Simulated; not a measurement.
# The valence band of GdTiSi as photoemission sees it

What would valence photoemission of GdTiSi look like, and what sets its shape?

Program: an electronic-structure code. Level of theory: DFT, PBEsol, plane-wave PAW, default files, scalar-relativistic, in the first sound run; inputs show where later runs differ. Results are calculated unless marked as measured.

## (1) The starting structure

Symmetry: P4/nmm, No. 129, tetragonal system. Conventional cell: a = 4.046 Å, b = 4.046 Å, c = 7.640 Å, α = 90.00°, β = 90.00°, γ = 90.00°. Nearest to Gd lie 5 Si at 2.97 to 3.11 Å. Nearest to Ti lie 4 Si at 2.75 Å and 4 Ti at 2.86 Å. Nearest to Si lie 4 Ti at 2.75 Å and 5 Gd at 2.97 to 3.11 Å. Farther neighbours are not listed.

Coordinates:

```cif
data_structure
_symmetry_space_group_name_H-M 'P4/nmm:1'
_symmetry_Int_Tables_number 129
_cell_length_a 4.0460
_cell_length_b 4.0460
_cell_length_c 7.6400
_cell_angle_alpha 90.000
_cell_angle_beta 90.000
_cell_angle_gamma 90.000
_cell_volume 125.07
loop_
_atom_site_label
_atom_site_type_symbol
_atom_site_symmetry_multiplicity
_atom_site_Wyckoff_symbol
_atom_site_fract_x
_atom_site_fract_y
_atom_site_fract_z
_atom_site_occupancy
Gd1 Gd 2 c 0.00000 0.50000 0.34900 1
Ti1 Ti 2 a 0.50000 0.50000 0.00000 1
Si1 Si 2 c 0.00000 0.50000 0.75600 1
```

## (2) The base run

First the ground state, then the DOS by atom and shell, which the cross sections turn into spectra. The DOS is taken on a denser mesh than the density.

input.yaml reads:

```yaml
crystal:
  lattice:
    - [4.046, 0.0, 0.0]
    - [0.0, 4.046, 0.0]
    - [0.0, 0.0, 7.64]
  atoms:
    - { symbol: Gd, position: [0.0, 0.5, 0.349], spin: 7.0 }
    - { symbol: Gd, position: [0.5, 0.0, 0.651], spin: 7.0 }
    - { symbol: Ti, position: [0.5, 0.5, 0.0], spin: 1.0 }
    - { symbol: Ti, position: [0.0, 0.0, 0.0], spin: 1.0 }
    - { symbol: Si, position: [0.0, 0.5, 0.756] }
    - { symbol: Si, position: [0.5, 0.0, 0.244] }
magnetization:
  spin_polarized: true
kpoints:
  mp_grid: { grid: [8, 8, 6] }
  band_path:
    path:
      - [[0.0, 0.0, 0.0], [0.0, 0.5, 0.0], [0.5, 0.5, 0.0], [0.0, 0.0, 0.0], [0.0, 0.0, 0.5], [0.0, 0.5, 0.5], [0.5, 0.5, 0.5], [0.0, 0.0, 0.5]]
      - [[0.0, 0.5, 0.0], [0.0, 0.5, 0.5]]
      - [[0.5, 0.5, 0.0], [0.5, 0.5, 0.5]]
    npoints: 10
scf:
  occupations: { method: fermi_dirac, width: 0.05 }
  n_extra_bands: 16
hamiltonian:
  xc: pbesol
  pseudopotentials: { kind: paw }
output:
  forces: true
  stress: true
  dos:
    projected: true
    de: 0.05
    e_range: [-30, 12]
    nscf_kmesh: { grid: [14, 14, 8] }
  fatbands: true
  write_density: true
  write_potential: true
  elf: true
  volumetric_format: npy
```

Started as:

```console
> dft run input.yaml --threads 4 --pin off --max-ram 8192MiB --backend cpu --events-out ev --progress --plain --runs-dir out
```

Numbers of over 12 decimals in the logs are rounded to 6 here.

Log:

```text
Warning: the band count 50 (scf.n_extra_bands) hosts the net moment |M| = 16.0000 μB (N_el = 68) but caps the reachable moment at 2·n_bands − N_el = 32.0000 μB, below the 51 bands that the automatic rule leaves for it — a moment growing past the seed, or the majority channel's smearing tail, pins there with fewer empty majority states than that count leaves; raise or omit scf.n_extra_bands unless the cap is intended
Gd: projections on atomic orbitals take those of the free atom [Kr 4d10] 4f7 5s2 5p6 5d1 6s2, of charge +0.00 (hamiltonian.pseudopotentials.projection_atoms); the dataset's partial waves leave at most 2.5e-4 of an orbital's norm unspanned inside its sphere
scf.n_extra_bands = 16 over 34 filled bands (N_el = 68.0): the run solves 50 bands
Engine: dft, aarch64-unknown-linux-gnu
Pseudopotentials: kind: paw
Pseudopotential: Gd, paw, valence charge 18, recommended cutoff 420 eV (normal), Gd.paw
Pseudopotential: Ti, paw, valence charge 12, recommended cutoff 420 eV (normal), Ti.paw
Pseudopotential: Si, paw, valence charge 4, recommended cutoff 420 eV (normal), Si.paw
Functional definition: PBEsol
  exchange = pbesol_x
  correlation = pbesol_c
Crystal: 6 atoms, lattice volume = 125.068 Å³
Basis set: ecut = 420 eV, 2457 PW (Γ), exchange–correlation on 60×60×108 points (8 copies of the dense FFT grid, shifted against one another)
Bands: 50, of which v1, the nominal top of the filled ones, is band 34 counted from 1 (33 counted from 0)
Symmetry: 16 space group operations
Space group: P4/nmm (ITA 129), of the structure as read, at distance tolerance 5.0e-5 Å
Magnetic group: BNS 129.411 (UNI 1071), of the structure as read, at distance tolerance 5.0e-5 Å
k-points: 60 of 384
Non-local potential: Gd, projectors of the file, l = 0: 3, l = 1: 2, l = 2: 2, l = 3: 3
Non-local potential: Ti, projectors of the file, l = 0: 3, l = 1: 2, l = 2: 3, l = 3: 1
Non-local potential: Si, projectors of the file, l = 0: 2, l = 1: 2, l = 2: 2
PAW form: soft (Blöchl's): semilocal exchange-correlation on the pseudo side does not see the compensation charge
PAW frozen core: Gd, regenerated for the run's functional, and the local potential with it (the file was generated under x = pbe(κ = 0.804, μ = 0.219515), c = pbe(β = 0.066725))
PAW frozen core: Ti, regenerated for the run's functional, and the local potential with it (the file was generated under x = pbe(κ = 0.804, μ = 0.219515), c = pbe(β = 0.066725))
PAW frozen core: Si, regenerated for the run's functional, and the local potential with it (the file was generated under x = pbe(κ = 0.804, μ = 0.219515), c = pbe(β = 0.066725))
PAW one-centre angular grid: Gd, 590 points (default); XC on 64 Gauss nodes
PAW one-centre angular grid: Ti, 590 points (default); XC on 64 Gauss nodes
PAW one-centre angular grid: Si, 110 points (default); XC on 64 Gauss nodes
Initial density: superposition of atomic densities (chi_scale 0.1, normalization cell)
Starting moments: Σ|m| = 16 μB on 4 of 6 sites
Initial wavefunctions: pseudopotential atomic-orbital guess
Functional: x = pbesol(κ = 0.804, μ = 0.123457), c = pbesol(β = 0.046)
SCF iter   1: F=—  HF=-24651.428293 eV  |F-HF|=—  |Δ(HF+E_count)|=         —  Δρ=3.72e-2 (↑3.72e-2 ↓3.40e-2)  dr2=6.26e0  dr2_m=8.27e-1  M=14.523 μB ∫|m|=14.671 μB  β_m=0.30  ethr=3.10e-3  ⟨swp⟩=6.7  Hψ=25674  notcnv=0
Mixer restart at iter 1: flushing history
preconditioner: auto → Kerker (q_TF=auto, 2.465 Å⁻¹)  [metal: Δε(μ)=0.002 eV  Ē_g=8.943 eV  σ=0.050 eV  W_gap=0.01  n_scr=36 (ndim 8)  ℏωp=23.0 eV  f_vac=0.000  D(μ)=6.57/eV (n_scr^D=54)]
spin=Collinear: Kerker preconditioning applied to the charge; magnetization (m = ρ↑ − ρ↓) channel mixes plain (no charge-response kernel on spin).
SCF iter   2: F=—  HF=-24650.883503 eV  |F-HF|=—  |Δ(HF+E_count)|=   5.45e-1  Δρ=2.83e-2 (↑2.46e-2 ↓2.83e-2)  dr2=4.26e0  dr2_m=5.13e-1  M=14.558 μB ∫|m|=14.700 μB  β_m=0.65  ethr=3.10e-3  ⟨swp⟩=3.0  Hψ=10378  notcnv=0  defer=189
SCF iter   3: F=—  HF=-24650.737367 eV  |F-HF|=—  |Δ(HF+E_count)|=   1.46e-1  Δρ=1.16e-2 (↑6.11e-3 ↓1.16e-2)  dr2=1.06e0  dr2_m=3.37e-2  M=14.646 μB ∫|m|=14.797 μB  β_m=0.67  ethr=3.10e-3  ⟨swp⟩=3.0  Hψ=11001  notcnv=0  defer=188
SCF iter   4: F=—  HF=-24650.627684 eV  |F-HF|=—  |Δ(HF+E_count)|=   1.10e-1  Δρ=7.02e-3 (↑7.02e-3 ↓2.89e-3)  dr2=8.73e-2  dr2_m=1.34e-2  M=14.606 μB ∫|m|=15.111 μB  β_m=0.57  ethr=1.57e-3  ⟨swp⟩=3.3  Hψ=13687  notcnv=0  defer=210
SCF iter   5: F=—  HF=-24650.682675 eV  |F-HF|=—  |Δ(HF+E_count)|=   5.50e-2  Δρ=5.16e-3 (↑5.16e-3 ↓2.06e-3)  dr2=4.14e-2  dr2_m=1.32e-2  M=14.512 μB ∫|m|=15.277 μB  β_m=0.79  ethr=1.28e-4  ⟨swp⟩=3.4  Hψ=12632  notcnv=0  defer=208
SCF iter   6: F=—  HF=-24650.743538 eV  |F-HF|=—  |Δ(HF+E_count)|=   6.09e-2  Δρ=4.70e-3 (↑4.70e-3 ↓2.92e-3)  dr2=2.01e-2  dr2_m=1.65e-2  M=14.302 μB ∫|m|=15.543 μB  β_m=0.58  ethr=6.09e-5  ⟨swp⟩=3.2  Hψ=10163  notcnv=0  defer=208
SCF iter   7: F=—  HF=-24650.757613 eV  |F-HF|=—  |Δ(HF+E_count)|=   1.41e-2  Δρ=1.56e-3 (↑5.43e-4 ↓1.56e-3)  dr2=7.39e-3  dr2_m=7.01e-4  M=13.997 μB ∫|m|=15.957 μB  β_m=0.83  ethr=2.95e-5  ⟨swp⟩=2.5  Hψ=12280  notcnv=0  defer=198
SCF iter   8: F=—  HF=-24650.757418 eV  |F-HF|=—  |Δ(HF+E_count)|=   1.95e-4  Δρ=2.99e-4 (↑2.18e-4 ↓2.99e-4)  dr2=5.97e-4  dr2_m=3.92e-5  M=13.958 μB ∫|m|=16.025 μB  β_m=0.81  ethr=1.09e-5  ⟨swp⟩=2.1  Hψ=9822  notcnv=0  defer=192
SCF iter   9: F=—  HF=-24650.757422 eV  |F-HF|=—  |Δ(HF+E_count)|=   3.37e-6  Δρ=1.41e-4 (↑1.41e-4 ↓7.73e-5)  dr2=2.79e-5  dr2_m=1.00e-5  M=13.963 μB ∫|m|=16.022 μB  β_m=0.90  ethr=8.77e-7  ⟨swp⟩=2.4  Hψ=8634  notcnv=0  defer=192
[...]
SCF iter  18: F=—  HF=-24650.756543 eV  |F-HF|=—  |Δ(HF+E_count)|=   4.00e-3  Δρ=1.55e-3 (↑1.42e-3 ↓1.55e-3)  dr2=2.34e-4  dr2_m=2.49e-3  M=14.036 μB ∫|m|=15.926 μB  β_m=0.63  ethr=1.46e-7  ⟨swp⟩=3.1  Hψ=13974  notcnv=0  defer=188
SCF iter  19: F=—  HF=-24650.757355 eV  |F-HF|=—  |Δ(HF+E_count)|=   8.13e-4  Δρ=1.91e-3 (↑1.81e-3 ↓1.91e-3)  dr2=4.85e-4  dr2_m=3.92e-3  M=13.886 μB ∫|m|=16.099 μB  β_m=0.81  ethr=1.46e-7  ⟨swp⟩=3.8  Hψ=15847  notcnv=0  defer=195
SCF iter  20: F=—  HF=-24650.757427 eV  |F-HF|=—  |Δ(HF+E_count)|=   7.19e-5  Δρ=8.30e-5 (↑8.09e-5 ↓8.30e-5)  dr2=3.47e-5  dr2_m=3.29e-6  M=13.955 μB ∫|m|=16.024 μB  β_m=0.91  ethr=1.46e-7  ⟨swp⟩=3.0  Hψ=12100  notcnv=0  defer=192
SCF iter  21: F=—  HF=-24650.757434 eV  |F-HF|=—  |Δ(HF+E_count)|=   6.71e-6  Δρ=5.00e-5 (↑2.61e-5 ↓5.00e-5)  dr2=5.70e-6  dr2_m=8.04e-7  M=13.957 μB ∫|m|=16.025 μB  β_m=0.95  ethr=5.11e-8  ⟨swp⟩=2.0  Hψ=6846  notcnv=0  defer=192
SCF iter  22: F=—  HF=-24650.757435 eV  |F-HF|=—  |Δ(HF+E_count)|=         —  Δρ=5.76e-5 (↑5.76e-5 ↓5.16e-5)  dr2=4.70e-7  dr2_m=3.28e-6  M=13.959 μB ∫|m|=16.025 μB  ethr=8.39e-9  ⟨swp⟩=2.0  Hψ=9696  notcnv=0  defer=192
Mixer restart at iter 22: flushing history
SCF iter  23: F=—  HF=-24650.757435 eV  |F-HF|=—  |Δ(HF+E_count)|=         —  Δρ=8.70e-6 (↑4.84e-6 ↓8.70e-6)  dr2=3.58e-7  dr2_m=3.39e-8  M=13.957 μB ∫|m|=16.029 μB  β_m=0.95  ethr=1.35e-8  ⟨swp⟩=7.7  Hψ=14688  notcnv=0  defer=187
SCF iter  24: F=—  HF=-24650.757435 eV  |F-HF|=—  |Δ(HF+E_count)|=   1.90e-8  Δρ=4.44e-6 (↑4.44e-6 ↓2.69e-6)  dr2=8.61e-8  dr2_m=6.56e-9  M=13.957 μB ∫|m|=16.029 μB  β_m=0.97  ethr=5.26e-10  ⟨swp⟩=2.1  Hψ=9975  notcnv=0  defer=186
SCF iter  25: F=—  HF=-24650.757436 eV  |F-HF|=—  |Δ(HF+E_count)|=   2.73e-8  Δρ=4.40e-6 (↑3.85e-6 ↓4.40e-6)  dr2=1.21e-7  dr2_m=7.39e-10  M=13.957 μB ∫|m|=16.028 μB  β_m=0.74  ethr=1.27e-10  ⟨swp⟩=2.0  Hψ=9872  notcnv=0  defer=186
SCF iter  26: F=-24650.757435 eV  HF=-24650.757435 eV  |F-HF|=8.10e-9  |Δ(HF+E_count)|=   3.70e-8  Δρ=1.03e-6 (↑1.03e-6 ↓8.32e-7)  dr2=8.31e-9  dr2_m=2.40e-10  M=13.957 μB ∫|m|=16.028 μB  ethr=1.27e-10  ⟨swp⟩=12.9  Hψ=39115  notcnv=0
SCF 1 converged in 26 iterations: F = -24650.757435 eV  dr2 = 8.31e-9
  greatest PAW one-centre occupation: 0.999 electrons in one spin orbital (limit 2), on the Ti atom at site 3 (counted from 0), in its partial waves of l = 0
NSCF: frozen V_eff on 93 k-points
NSCF: frozen V_eff on 180 k-points
SCF converged after 26 iterations
Magnetization: 13.9568 μB (40.9784 up, 27.0216 down)
Absolute magnetization: 16.0288 μB (∫|ρ↑−ρ↓|, with the PAW one-centre terms)
Spin contamination: 0.8726 ħ² per cell (⟨S²⟩ above its minimum at these occupations)
Per-site moments (μB) at R_I (Å): [(7.107346, 1.225658), (7.107346, 1.225658), (-0.385485, 1.134759), (-0.385485, 1.134759), (-0.030977, 1.134759), (-0.030977, 1.134759)]
Free energy (F): -24650.757435 eV
Harris-Foulkes:  -24650.757435 eV  (|F-HF|=8.10e-9)
Internal energy: -24650.718596 eV  (E = F + TS)
E sigma→0 (E₀):  -24650.738016 eV
Entropy (-TS):   -0.038839 eV (-6.473 meV/atom)
Fermi energy:    12.047616 eV
--- Per-component energies (eV) ---
  E_band       = -335.246059
  E_kinetic    = 1434.714624
  E_local      = -6164.836437  (includes V_loc(G=0)·N_el)
  E_nonlocal   = 651.112358
  E_hartree    = 2571.873460
  E_xc         = -768.558866
  E_vxc        = -844.708364  (∫ρ·V_xc dr)
  E_paw        = -15735.004318  (= ΣΔE_a)
  E_vpaw       = -555.277653  (= ΣTr[D̂ρ^β])
  E_aug_tail   = 0.000226  (compensation charges beyond the density's cutoff)
  E_ewald      = -6641.683875
  E_core_change = 1.664232  (= ΣΔE_core)
  E_smearing   = -0.038839  (= −TS)
  E_closure    = -0.000000  (closes the sum)
  Σ components = -24650.757435   (vs F -24650.757435, Δ=0.00e0)
--- Forces (eV/Å), atoms counted from 1 ---
  atom   1  Gd     0.00000000     0.00000000    -0.16306338
  atom   2  Gd     0.00000000     0.00000000     0.16306338
  atom   3  Ti     0.00000000     0.00000000     0.00000000
  atom   4  Ti     0.00000000     0.00000000     0.00000000
  atom   5  Si     0.00000000     0.00000000     0.69890882
  atom   6  Si     0.00000000     0.00000000    -0.69890882
  max |Σ_I F_I| component: 0.00e0 eV/Å
--- Stress (GPa, compression-positive) ---
       -3.551437       0.000000       0.000000
        0.000000      -3.551437       0.000000
        0.000000       0.000000      -3.415465
  P = ⅓ Tr σ = -3.5061 GPa (-35.061 kbar)
--- Band table (eV; the first three rows and the last of 120) ---
  k-point 0 ↑: bands = [... 30 lower, 7.9687, 7.9800, 8.1007, 9.7957, 10.5820, 10.5820, 10.6660, 11.0621, ... 12 higher]
  k-point 1 ↑: bands = [... 30 lower, 7.9691, 7.9793, 8.1050, 9.6078, 10.6042, 10.6042, 10.7307, 11.1872, ... 12 higher]
  k-point 2 ↑: bands = [... 30 lower, 7.9701, 7.9780, 8.1746, 9.2346, 10.6528, 10.6528, 10.9019, 11.4968, ... 12 higher]
  k-point 59 ↓: bands = [... 30 lower, 13.0182, 13.0182, 13.1223, 13.1223, 13.1407, 13.1407, 13.1491, 13.1491, ... 12 higher]
```

Elapsed: 64 s, on 4 threads of Arm Neoverse V2, shared host; peak memory 1.3 GiB; 4.1 min of CPU time.

This step gave:

```yaml
free_energy: -24650.7574 eV
energy_at_zero_smearing: -24650.7380 eV
smearing_term_ts: 0.03884 eV
fermi_energy: 12.05 eV
magnetization: 13.96 μB
absolute_magnetization: 16.03 μB
site_moments: 7.107, 7.107, -0.3855, -0.3855, -0.03098, -0.03098 μB
symmetry_operations: 16
pressure: -3.506 GPa
zero_of_energy: Fermi level
share_of_occupied_states_in_no_projected_shell: 0.0069 of the occupied states in the window
dos_at_the_fermi_level: 4.625 states/eV/cell
```

The electronic bands at the labelled points (eV, zero at the Fermi level; # counts the bands kept):

| point | up #24 | up #25 | up #26 | up #27 | down #10 | down #11 | down #12 | down #13 |
| --- | --- | --- | --- | --- | --- | --- | --- | --- |
| Γ | 0.01 | 0.15 | 0.15 | 0.57 | -0.11 | -0.04 | -0.04 | 0.72 |
| halfway | -0.07 | 0.03 | 0.28 | 0.67 | -0.59 | -0.11 | 0.58 | 0.60 |
| X | -0.48 | 0.24 | 0.24 | 0.66 | -0.46 | 0.31 | 0.31 | 0.45 |
| halfway | -0.50 | -0.32 | -0.32 | 0.61 | -0.53 | -0.09 | -0.09 | 0.67 |
| M | -0.43 | -0.36 | -0.36 | 0.30 | -0.33 | -0.30 | -0.30 | 0.82 |
| halfway | -0.45 | -0.32 | 0.20 | 0.49 | -0.56 | -0.28 | 0.34 | 0.66 |
| Γ | 0.01 | 0.15 | 0.15 | 0.57 | -0.11 | -0.04 | -0.04 | 0.72 |
| halfway | 0.02 | 0.02 | 0.14 | 0.26 | -0.16 | -0.16 | 0.01 | 0.35 |
| Z | -0.30 | -0.11 | -0.11 | 0.33 | -0.27 | -0.18 | -0.08 | -0.02 |
| halfway | -0.30 | -0.18 | 0.38 | 0.96 | -0.30 | -0.04 | 0.30 | 0.62 |
| R | -0.53 | 0.57 | 0.57 | 1.03 | -0.25 | 0.35 | 0.35 | 0.69 |
| halfway | -0.43 | -0.17 | -0.17 | 0.55 | -0.33 | -0.19 | -0.19 | 0.68 |
| A | -0.57 | -0.34 | -0.34 | 0.17 | -0.55 | -0.33 | -0.33 | 0.80 |
| halfway | -0.35 | -0.31 | 0.06 | 0.63 | -0.36 | -0.14 | 0.42 | 0.59 |
| Z | -0.30 | -0.11 | -0.11 | 0.33 | -0.27 | -0.18 | -0.08 | -0.02 |
| jump to X | -0.48 | 0.24 | 0.24 | 0.66 | -0.46 | 0.31 | 0.31 | 0.45 |
| halfway | -0.54 | 0.59 | 0.59 | 0.62 | -0.36 | 0.33 | 0.33 | 0.57 |
| R | -0.53 | 0.57 | 0.57 | 1.03 | -0.25 | 0.35 | 0.35 | 0.69 |
| jump to M | -0.43 | -0.36 | -0.36 | 0.30 | -0.33 | -0.30 | -0.30 | 0.82 |
| halfway | -0.46 | -0.39 | -0.39 | 0.24 | -0.43 | -0.31 | -0.31 | 0.81 |
| A | -0.57 | -0.34 | -0.34 | 0.17 | -0.55 | -0.33 | -0.33 | 0.80 |

Of the projections kept (Gd s, Gd d, Gd f, Ti s, Ti d, Si s, Si p, not projected), the largest for each band there; the rest of the weight can lie on other orbitals:

| point | up #24 | up #25 | up #26 | up #27 | down #10 | down #11 | down #12 | down #13 |
| --- | --- | --- | --- | --- | --- | --- | --- | --- |
| Γ | Ti d 0.63 | Si p 0.69 | Si p 0.69 | Gd d 0.93 | Ti d 0.59 | Si p 0.64 | Si p 0.64 | Gd f 0.54 |
| X | Ti d 0.49 | Ti d 0.49 | Ti d 0.49 | Ti d 0.74 | Ti d 0.57 | Ti d 0.80 | Ti d 0.80 | Ti d 0.40 |
| M | Gd d 0.61 | Si p 0.34 | Si p 0.34 | Ti d 0.83 | Si p 0.33 | Ti d 0.85 | Ti d 0.85 | Gd d 0.64 |
| Γ | Ti d 0.63 | Si p 0.69 | Si p 0.69 | Gd d 0.93 | Ti d 0.59 | Si p 0.64 | Si p 0.64 | Gd f 0.54 |
| Z | Gd d 0.59 | Si p 0.66 | Si p 0.66 | Ti d 0.78 | Si p 0.60 | Gd d 0.95 | Ti d 0.66 | Si p 0.37 |
| R | Ti d 0.35 | Ti d 0.69 | Ti d 0.69 | Ti d 0.51 | Ti d 0.50 | Ti d 0.79 | Ti d 0.79 | Gd f 0.56 |

The DOS has structure finer than the step of the table below, so its rows give means over 1 eV, whole bins alone (the curve runs from -23.6 to 1.77 eV). Peaks (eV: height): total -21.9: 21.1, -19.5: 21.1, -4.1: 126, 1.1: 47.0; Gd 4f -4.1: 125, 1.1: 42.4; Ti 3d -6.9: 0.824, -1.5: 3.22, -0.5: 6.20, 0.7: 3.40; Si 3p -3.3: 1.87, -1.4: 6.08, -0.4: 1.26; Gd 5d -6.9: 2.00, -1.5: 2.32, -0.4: 3.41, 0.7: 3.16.

* holds the states left over by the projection beside any projected weight of its own, shared among the starred shells. The DOS by E, zero at the Fermi level; means over each step; 7 of 11 lines; values in states/eV/cell:

| E (eV) | total | Gd 4f | Ti 3d | Si 3p | Gd 5d | Si 3s | Ti 4s |
| --- | --- | --- | --- | --- | --- | --- | --- |
| -23 | 0 | 0 | 0 | 0 | 0 | 0 | 0 |
| -22 | 6.00 | 1.7e-4 | 0.00733 | 0.0606 | 0.0221 | 0.0127 | 0.0117 |
| -21 | 0 | 0 | 0 | 0 | 0 | 0 | 0 |
| -20 | 5.21 | 1.9e-4 | 0.00846 | 0.0758 | 0.0255 | 0.0185 | 0.0144 |
| -19 | 0.793 | 0 | 0.00139 | 0.00448 | 0.00212 | 7.0e-4 | 0.00170 |
| -18 | 0 | 0 | 0 | 0 | 0 | 0 | 0 |
| -17 | 0 | 0 | 0 | 0 | 0 | 0 | 0 |
| -16 | 0 | 0 | 0 | 0 | 0 | 0 | 0 |
| -15 | 0 | 0 | 0 | 0 | 0 | 0 | 0 |
| -14 | 0 | 0 | 0 | 0 | 0 | 0 | 0 |
| -13 | 0 | 0 | 0 | 0 | 0 | 0 | 0 |
| -12 | 0 | 0 | 0 | 0 | 0 | 0 | 0 |
| -11 | 0 | 0 | 0 | 0 | 0 | 0 | 0 |
| -10 | 0 | 0 | 0 | 0 | 0 | 0 | 0 |
| -9 | 0.00579 | 0 | 1.9e-5 | 1.6e-5 | 3.2e-5 | 0.00219 | 0.00163 |
| -8 | 0.779 | 0.00193 | 0.0119 | 0.0126 | 0.0320 | 0.359 | 0.187 |
| -7 | 3.22 | 0.0171 | 0.204 | 0.0391 | 0.466 | 1.98 | 0.236 |
| -6 | 0 | 0 | 0 | 0 | 0 | 0 | 0 |
| -5 | 0 | 0 | 0 | 0 | 0 | 0 | 0 |
| -4 | 14.7 | 13.9 | 0.0761 | 0.351 | 0.160 | 0.0207 | 0.113 |
| -3 | 3.25 | 0.0663 | 0.491 | 1.33 | 0.529 | 0.0919 | 0.411 |
| -2 | 5.18 | 0.0655 | 1.15 | 2.45 | 1.03 | 0.0479 | 0.169 |
| -1 | 4.51 | 0.0693 | 1.60 | 1.43 | 1.10 | 0.0218 | 0.0650 |
| 0 | 6.74 | 0.210 | 3.57 | 0.623 | 1.78 | 0.0384 | 0.112 |
| 1 | 17.7 | 12.9 | 2.43 | 0.251 | 1.70 | 0.0228 | 0.0598 |

Simulated valence spectra by photon energy, shown to 13 eV, since a deeper line would dwarf them at some energies; the 100 % can be that line's tail at the edge; this run's widths, added to any smearing of the DOS itself: Gaussian 0.15 eV, Lorentzian 0.1 eV plus 0.08 an eV of depth. Table of intensity by binding energy, zero at the Fermi level; values in % of the maximum within 13 eV:

| binding energy (eV) | 21.2 eV | 150 eV | 1486.7 eV | 9251.7 eV |
| --- | --- | --- | --- | --- |
| -1.0 | 1.11 | 0.330 | 0.316 | 2.24 |
| -0.5 | 2.50 | 0.548 | 0.461 | 3.09 |
| 0.0 | 32.1 | 4.65 | 2.63 | 17.2 |
| 0.5 | 92.3 | 11.1 | 6.68 | 52.8 |
| 1.0 | 20.9 | 2.94 | 2.26 | 15.1 |
| 1.5 | 51.8 | 7.25 | 5.04 | 32.6 |
| 2.0 | 27.2 | 4.40 | 3.65 | 24.8 |
| 2.5 | 16.1 | 4.00 | 3.58 | 20.7 |
| 3.0 | 17.1 | 6.22 | 6.01 | 29.8 |
| 3.5 | 15.1 | 14.1 | 14.4 | 36.4 |
| 4.0 | 15.2 | 82.3 | 82.3 | 84.9 |
| 4.5 | 5.54 | 29.1 | 29.2 | 32.2 |
| 5.0 | 1.92 | 6.49 | 6.60 | 11.0 |
| 5.5 | 1.45 | 2.78 | 2.94 | 8.74 |
| 6.0 | 1.93 | 1.67 | 1.96 | 11.1 |
| 6.5 | 4.97 | 1.58 | 2.34 | 24.8 |
| 7.0 | 11.6 | 2.27 | 4.07 | 56.6 |
| 7.5 | 5.71 | 1.38 | 2.48 | 37.5 |
| 8.0 | 2.39 | 0.781 | 1.37 | 21.7 |
| 8.5 | 1.10 | 0.469 | 0.790 | 12.3 |
| 9.0 | 0.597 | 0.315 | 0.523 | 8.10 |
| 9.5 | 0.391 | 0.240 | 0.415 | 6.92 |
| 10.0 | 0.283 | 0.194 | 0.361 | 6.66 |
| 10.5 | 0.218 | 0.162 | 0.331 | 6.80 |
| 11.0 | 0.175 | 0.139 | 0.317 | 7.17 |
| 11.5 | - | 0.121 | 0.313 | 7.73 |
| 12.0 | - | 0.107 | 0.318 | 8.47 |
| 12.5 | - | 0.0965 | 0.331 | 9.41 |

Maxima picked by a test of local sharpness, so broad peaks and shoulders can be missing; peaks within 0.45 eV of a curve's cut are left out. Valence peaks, by row:

| photon energy (eV) | binding energy (eV) | height (% of the maximum within 13 eV) | main shell | its share (%) |
| --- | --- | --- | --- | --- |
| 21.2 | 6.95 | 11.74 | Gd 5d | 65.94 |
| 21.2 | 4.1 | 16.87 | Gd 4f | 77.27 |
| 21.2 | 3.2 | 18.13 | Gd 5d | 62.34 |
| 21.2 | 1.5 | 52.95 | Gd 5d | 58.06 |
| 21.2 | 0.4 | 100 | Gd 5d | 53.18 |
| 150 | 4.1 | 100 | Gd 4f | 99.6 |
| 150 | 1.5 | 7.409 | Ti 3d | 55.16 |
| 150 | 0.45 | 11.98 | Ti 3d | 83.47 |
| 1487 | 21.95 | 10.82 | Gd 5p | 99.52 |
| 1487 | 19.7 | 11.77 | Gd 5p | 99.41 |
| 1487 | 6.95 | 4.106 | Si 3s | 58.56 |
| 1487 | 4.1 | 100 | Gd 4f | 99.49 |
| 1487 | 1.5 | 5.123 | Gd 5d | 52.53 |
| 1487 | 0.4 | 7.282 | Gd 5d | 63.92 |
| 9252 | 21.95 | 410.7 | Gd 5p | 99.87 |
| 9252 | 19.7 | 446.3 | Gd 5p | 99.84 |
| 9252 | 7 | 57.12 | Si 3s | 69.19 |
| 9252 | 4.1 | 100 | Gd 4f | 90.96 |
| 9252 | 1.55 | 33.12 | Gd 5d | 67.52 |
| 9252 | 0.45 | 57.16 | Gd 5d | 67.78 |

(Part 1 of 5 ends here.)

[Logs are printed without paths, hosts, clocks, repeated set-up lines and the standing remarks that a program may print on its own settings, such as how far it seeks lower states.]

[Hosts, paths, dates, database ids (printed as entryN), source tags and the programs' standing remarks are cut or masked in the printed files.]

[Maps of the electrostatic potential energy from the program leave out the sawtooth potential of an applied field or a dipole correction, so their vacuum need not be flat; work functions include it.]

[Peak lists hold at most the 14 tallest peaks of each spectrum; further lines can be left out.]
